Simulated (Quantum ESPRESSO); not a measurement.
# GaN: pressure against volume, fitted and tested on a withheld row

System: GaN, 1 Ga and 1 N in the cell, space group F-43m. From the study “GaN (F-43m): phonon deformation potentials, worked out”.

Method: DFT PBE, scalar-relativistic, plane waves, PseudoDojo norm-conserving pseudopotentials (Quantum ESPRESSO 7.5). Settings shared by all rows: cutoff 92 Ry, 12×12×12 k-mesh, fixed occupations, SCF threshold 1.00e-12 Ry.

Each row is one run; the cell is scaled evenly and the fractional positions agree within 0.0002.

The table, with one value held back (times on 4 MPI ranks of Arm Neoverse V2, shared host):

```csv
volume (Å³/atom),pressure (GPa),time
11.064,12.27,10 s
11.417,?,11 s
11.77,0.04,13 s
12.123,-4.73,13 s
12.476,-8.78,12 s
```

Q: Choose a law, fit it, and give the withheld pressure (volume = 11.417 Å³/atom).

**Law.** The bulk modulus is B = −dP/d ln V, and it changes with volume, so the pressure is fitted as a parabola in u = ln(V/11.77). In symbols, P = c0 + c1 u + c2 u², with pressure in GPa.

**Fit.** Least squares on 4 rows gives c0 = 0.053423, c1 = -173.8 and c2 = 382.523.

| volume (Å³/atom) | u | computed | fit | computed − fit |
| --- | --- | --- | --- | --- |
| 11.064 | -0.061857 | 12.27 | 12.268 | 0.002 |
| 11.77 | 0 | 0.04 | 0.053 | -0.013 |
| 12.123 | 0.029551 | -4.73 | -4.748 | 0.018 |
| 12.476 | 0.058253 | -8.78 | -8.773 | -0.007 |

At V = 11.77, where u = 0, the slope gives B = −dP/d ln V = 174 GPa. The fit crosses zero pressure at u = 3.1e-4, V = 11.77 Å³/atom.

**Prediction.** At volume = 11.417 Å³/atom, u = -0.03045, so the law predicts 5.700 GPa. The computed value is 5.65 GPa, 0.050 below the prediction (0.9 % of it). The row lies between fitted rows, so this is an interpolation.

[Host names and launcher messages were left out of these logs when they were recorded.]

[Logs are printed without paths, hosts, clocks, repeated set-up lines and the standing remarks that a program may print on its own settings, such as how far it seeks lower states.]

[Hosts, paths, dates, database ids (printed as entryN), source tags and the programs' standing remarks are cut or masked in the printed files.]
